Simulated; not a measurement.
# Magnetic state of LaVO3 from several starts, part 2 of 2

A self-consistent run ends on one state, which hangs on the start. Several orders of LaVO3 are therefore started and their energies compared.

Plane-wave spin-polarised DFT; first run at PBEsol with U = 3.2 eV on V d; each input names its own settings.

So far, largest site moment (μB): step 2 (run 1 (ferro ++++)) 1.50; step 3 (start 2: antiferro +−+−) 1.46; step 4 (run 3 (antiferro +−−+)) 1.47; step 5 (run 4 (antiferro ++−−)) 1.49; step 6 (run 5 (antiferro q=(0,1/2,0) +−+−+−+−)) 1.49.

### Step 7. Run 6 (antiferro +−+−)

The same order again, its shells started from the orbital state of the lowest run.

Contents of input.yaml:

```yaml
crystal:
  lattice:
    - [5.5581, 0.0, 0.0]
    - [0.0, 7.83421, 0.0]
    - [0.0, 0.0, 5.54862]
  atoms:
    - { symbol: La, position: [0.0318, 0.25, 0.9954] }
    - { symbol: La, position: [0.4682, 0.75, 0.4954] }
    - { symbol: La, position: [0.5318, 0.25, 0.5046] }
    - { symbol: La, position: [0.9682, 0.75, 0.0046] }
    - { symbol: V, position: [0.5, 0.0, 0.0], spin: 2.0 }
    - { symbol: V, position: [0.0, 0.0, 0.5], spin: -2.0 }
    - { symbol: V, position: [0.0, 0.5, 0.5], spin: 2.0 }
    - { symbol: V, position: [0.5, 0.5, 0.0], spin: -2.0 }
    - { symbol: O, position: [0.4876, 0.25, 0.0724] }
    - { symbol: O, position: [0.0124, 0.75, 0.5724] }
    - { symbol: O, position: [0.9876, 0.25, 0.4276] }
    - { symbol: O, position: [0.5124, 0.75, 0.9276] }
    - { symbol: O, position: [0.2848, 0.0392, 0.7168] }
    - { symbol: O, position: [0.2152, 0.9608, 0.2168] }
    - { symbol: O, position: [0.7848, 0.4608, 0.7832] }
    - { symbol: O, position: [0.7152, 0.5392, 0.2832] }
    - { symbol: O, position: [0.7152, 0.9608, 0.2832] }
    - { symbol: O, position: [0.7848, 0.0392, 0.7832] }
    - { symbol: O, position: [0.2152, 0.5392, 0.2168] }
    - { symbol: O, position: [0.2848, 0.4608, 0.7168] }
magnetization:
  spin_polarized: true
kpoints:
  mp_grid: { grid: [6, 4, 6] }
hamiltonian:
  xc: pbesol
  hubbard:
    occupation_matrices:
      a4_more:
        matrix:
          - [0.7317, 0.1164, -0.3202, -0.0782, -0.0058]
          - [0.1164, 0.2982, -0.0753, -0.0212, -0.0713]
          - [-0.3202, -0.0753, 0.3654, 0.0895, -0.0175]
          - [-0.0782, -0.0212, 0.0895, 0.2584, -0.0458]
          - [-0.0058, -0.0713, -0.0175, -0.0458, 0.9571]
      a4_less:
        matrix:
          - [0.1186, -0.0274, 0.023, 0.0464, -0.0005]
          - [-0.0274, 0.2034, -0.0006, 0.0115, 0.0258]
          - [0.023, -0.0006, 0.1094, 0.0216, 0.0005]
          - [0.0464, 0.0115, 0.0216, 0.1806, 0.0046]
          - [-0.0005, 0.0258, 0.0005, 0.0046, 0.095]
      a5_more:
        matrix:
          - [0.7317, -0.1164, 0.3202, -0.0782, -0.0058]
          - [-0.1164, 0.2982, -0.0753, 0.0212, 0.0713]
          - [0.3202, -0.0753, 0.3654, -0.0895, 0.0175]
          - [-0.0782, 0.0212, -0.0895, 0.2584, -0.0458]
          - [-0.0058, 0.0713, 0.0175, -0.0458, 0.9571]
      a5_less:
        matrix:
          - [0.1186, 0.0274, -0.023, 0.0464, -0.0005]
          - [0.0274, 0.2034, -0.0006, -0.0115, -0.0258]
          - [-0.023, -0.0006, 0.1094, -0.0216, -0.0005]
          - [0.0464, -0.0115, -0.0216, 0.1806, 0.0046]
          - [-0.0005, -0.0258, -0.0005, 0.0046, 0.095]
      a6_more:
        matrix:
          - [0.7317, -0.1164, -0.3202, -0.0782, 0.0058]
          - [-0.1164, 0.2982, 0.0753, 0.0212, -0.0713]
          - [-0.3202, 0.0753, 0.3654, 0.0895, 0.0175]
          - [-0.0782, 0.0212, 0.0895, 0.2584, 0.0458]
          - [0.0058, -0.0713, 0.0175, 0.0458, 0.9571]
      a6_less:
        matrix:
          - [0.1186, 0.0274, 0.023, 0.0464, 0.0005]
          - [0.0274, 0.2034, 0.0006, -0.0115, 0.0258]
          - [0.023, 0.0006, 0.1094, 0.0216, -0.0005]
          - [0.0464, -0.0115, 0.0216, 0.1806, -0.0046]
          - [0.0005, 0.0258, -0.0005, -0.0046, 0.095]
      a7_more:
        matrix:
          - [0.7317, 0.1164, 0.3202, -0.0782, 0.0058]
          - [0.1164, 0.2982, 0.0753, -0.0212, 0.0713]
          - [0.3202, 0.0753, 0.3654, -0.0895, -0.0175]
          - [-0.0782, -0.0212, -0.0895, 0.2584, 0.0458]
          - [0.0058, 0.0713, -0.0175, 0.0458, 0.9571]
      a7_less:
        matrix:
          - [0.1186, -0.0274, -0.023, 0.0464, 0.0005]
          - [-0.0274, 0.2034, 0.0006, 0.0115, -0.0258]
          - [-0.023, 0.0006, 0.1094, -0.0216, 0.0005]
          - [0.0464, 0.0115, -0.0216, 0.1806, -0.0046]
          - [0.0005, -0.0258, 0.0005, -0.0046, 0.095]
    sites:
      - { site: 4, l: d, u_eff: 3.2, starting_ns: [{ spin: up, occupation_matrix: a4_more }, { spin: down, occupation_matrix: a4_less }] }
      - { site: 5, l: d, u_eff: 3.2, starting_ns: [{ spin: up, occupation_matrix: a5_less }, { spin: down, occupation_matrix: a5_more }] }
      - { site: 6, l: d, u_eff: 3.2, starting_ns: [{ spin: up, occupation_matrix: a6_more }, { spin: down, occupation_matrix: a6_less }] }
      - { site: 7, l: d, u_eff: 3.2, starting_ns: [{ spin: up, occupation_matrix: a7_less }, { spin: down, occupation_matrix: a7_more }] }
scf:
  occupations: { method: fermi_dirac, width: 0.02 }
  lower_state_search: "off"
checkpoint:
  write: ground.run
  compress: false
  write_wavefunctions: false
  write_every: 100000
```

Command:

```
dft run input.yaml --threads 32 --pin off --max-ram 92160MiB --backend cuda --events-out ev --progress --plain --runs-dir out --max-vram 78GiB
```

It took 8.6 s on 1 × NVIDIA GB200 with 32 threads of Arm Neoverse V2, shared host; peak memory 1.5 GiB; 71 s of CPU time.

The run ends antiferromagnetic, with moments up to 1.46 μB, 4.01 meV an atom below the first run in free energy.

It ends on the same state as the earlier run of this order.

### Step 8. Run 7 (antiferro +−−+)

The same order again, its shells started from the orbital state of the lowest run.

input.yaml, as its differences from that of step 7:

```diff
@@ -12,4 +12,4 @@
     - { symbol: V, position: [0.0, 0.0, 0.5], spin: -2.0 }
-    - { symbol: V, position: [0.0, 0.5, 0.5], spin: 2.0 }
-    - { symbol: V, position: [0.5, 0.5, 0.0], spin: -2.0 }
+    - { symbol: V, position: [0.0, 0.5, 0.5], spin: -2.0 }
+    - { symbol: V, position: [0.5, 0.5, 0.0], spin: 2.0 }
     - { symbol: O, position: [0.4876, 0.25, 0.0724] }
@@ -93,4 +93,4 @@
       - { site: 5, l: d, u_eff: 3.2, starting_ns: [{ spin: up, occupation_matrix: a5_less }, { spin: down, occupation_matrix: a5_more }] }
-      - { site: 6, l: d, u_eff: 3.2, starting_ns: [{ spin: up, occupation_matrix: a6_more }, { spin: down, occupation_matrix: a6_less }] }
-      - { site: 7, l: d, u_eff: 3.2, starting_ns: [{ spin: up, occupation_matrix: a7_less }, { spin: down, occupation_matrix: a7_more }] }
+      - { site: 6, l: d, u_eff: 3.2, starting_ns: [{ spin: up, occupation_matrix: a6_less }, { spin: down, occupation_matrix: a6_more }] }
+      - { site: 7, l: d, u_eff: 3.2, starting_ns: [{ spin: up, occupation_matrix: a7_more }, { spin: down, occupation_matrix: a7_less }] }
 scf:
```

Elapsed: 74 s, on 1 × NVIDIA GB200 with 32 threads; peak memory 4.1 GiB; 10 min of CPU time.

The program warns that the typed orbital occupations were not kept in this run.

The run ends antiferromagnetic, with moments up to 1.47 μB, 2.02 meV an atom below the first run in free energy.

It ends on the same state as the earlier run of this order.

### Step 9. Order 8, typed as ferro ++++

An open shell under U can end in several orbital states, so this order is run again from the occupation matrices of the lowest run so far.

input.yaml, as its differences from that of step 8:

```diff
@@ -11,4 +11,4 @@
     - { symbol: V, position: [0.5, 0.0, 0.0], spin: 2.0 }
-    - { symbol: V, position: [0.0, 0.0, 0.5], spin: -2.0 }
-    - { symbol: V, position: [0.0, 0.5, 0.5], spin: -2.0 }
+    - { symbol: V, position: [0.0, 0.0, 0.5], spin: 2.0 }
+    - { symbol: V, position: [0.0, 0.5, 0.5], spin: 2.0 }
     - { symbol: V, position: [0.5, 0.5, 0.0], spin: 2.0 }
@@ -92,4 +92,4 @@
       - { site: 4, l: d, u_eff: 3.2, starting_ns: [{ spin: up, occupation_matrix: a4_more }, { spin: down, occupation_matrix: a4_less }] }
-      - { site: 5, l: d, u_eff: 3.2, starting_ns: [{ spin: up, occupation_matrix: a5_less }, { spin: down, occupation_matrix: a5_more }] }
-      - { site: 6, l: d, u_eff: 3.2, starting_ns: [{ spin: up, occupation_matrix: a6_less }, { spin: down, occupation_matrix: a6_more }] }
+      - { site: 5, l: d, u_eff: 3.2, starting_ns: [{ spin: up, occupation_matrix: a5_more }, { spin: down, occupation_matrix: a5_less }] }
+      - { site: 6, l: d, u_eff: 3.2, starting_ns: [{ spin: up, occupation_matrix: a6_more }, { spin: down, occupation_matrix: a6_less }] }
       - { site: 7, l: d, u_eff: 3.2, starting_ns: [{ spin: up, occupation_matrix: a7_more }, { spin: down, occupation_matrix: a7_less }] }
```

Elapsed: 10 s, on 1 × NVIDIA GB200 with 32 threads; peak memory 1.7 GiB.

The run ends ferromagnetic, with moments up to 1.50 μB.

It ends on the same state as the earlier run of this order.

### Step 10. The states side by side

Lowest of the starts tried; no proof of the ground state. Ranking, by row:

```csv
typed order,final state,order kept,energy over the lowest (meV an atom),energy (meV a magnetic atom),largest moment (μB),net moment (μB a cell),atoms
antiferro ++--,antiferromagnetic,yes,0,0,1.485,0,20
antiferro +-+-,antiferromagnetic,yes,1.339,6.697,1.464,0,20
"antiferro q=(0,1/2,0) +-+-+-+-",antiferromagnetic,yes,2.659,13.3,1.492,0,40
antiferro +--+,antiferromagnetic,yes,3.327,16.63,1.474,0,20
ferro ++++,ferromagnetic,yes,5.345,26.72,1.499,8,20
```

### Step 11. Do the couplings give these energies?

Couplings from a run on the lowest state (constrained moments), the nearest shells, then any above a tenth of the largest J:

| pair | distance (Å) | mean J (meV) | range within the shell (meV) |
| --- | --- | --- | --- |
| V–V | 3.92 | -5.85 | 0 |
| V–V | 3.93 | 1.47 | 0 |
| V–V | 5.55 | -0.210 | 0.27 |
| V–V | 5.56 | -0.133 | 0 |
| V–V | 6.79 | -0.0170 | 0.013 |
| V–V | 7.83 | 0.0748 | 0 |
| V–V | 7.85 | 0.0273 | 0.11 |

With E = −Σ J e·e over ordered pairs, summed pair by pair out to 8.76 Å, the orders cost (meV a magnetic atom):

```csv
typed order,self-consistent,from the couplings
antiferro ++--,0.0,0.0
antiferro +-+-,6.7,14.4
"antiferro q=(0,1/2,0) +-+-+-+-",13.3,13.5
antiferro +--+,16.6,35.5
ferro ++++,26.7,26.3
```

### Step 12. What came out

| Property | Result |
| --- | --- |
| lowest state found | antiferromagnetic (typed antiferro ++−−) |
| largest site moment in that state | 1.49 μB |
| net moment a cell in that state | 0 μB |
| next state | antiferromagnetic, 6.70 meV a magnetic atom higher |

Of the runs that finished, the antiferromagnetic state from the start «antiferro ++−−» lies lowest, with moments up to 1.49 μB, 6.7 meV a magnetic atom below the next, another antiferromagnetic state. The moments on V change by no more than 3 % between the orders, so they keep their size. Some runs did not keep the orbital occupations they were started from; how far that moves their energies was not tested. The couplings rank the orders otherwise than the self-consistent runs; why was not tested.

To bear in mind: Only 5 distinct collinear end states were compared; further patterns, canted and longer-period orders are not in the ranking. The cell is a database entry; whether it is the phase that this substance takes at low temperature was not checked, so the results belong to this structure alone. The program's own search for lower states was off in the run that this rests on.

[Logs and program files are shortened in this print: banners, set-up blocks, solver, clock and traceback lines can be left out without a mark of their own.]

[Logs are printed without paths, hosts, clocks, repeated set-up lines and the standing remarks that a program may print on its own settings, such as how far it seeks lower states.]

[Hosts, paths, dates, database ids (printed as entryN), source tags and the programs' standing remarks are cut or masked in the printed files.]

[Where a cell is said to come from a database of computed structures, the database is the Materials Project.]
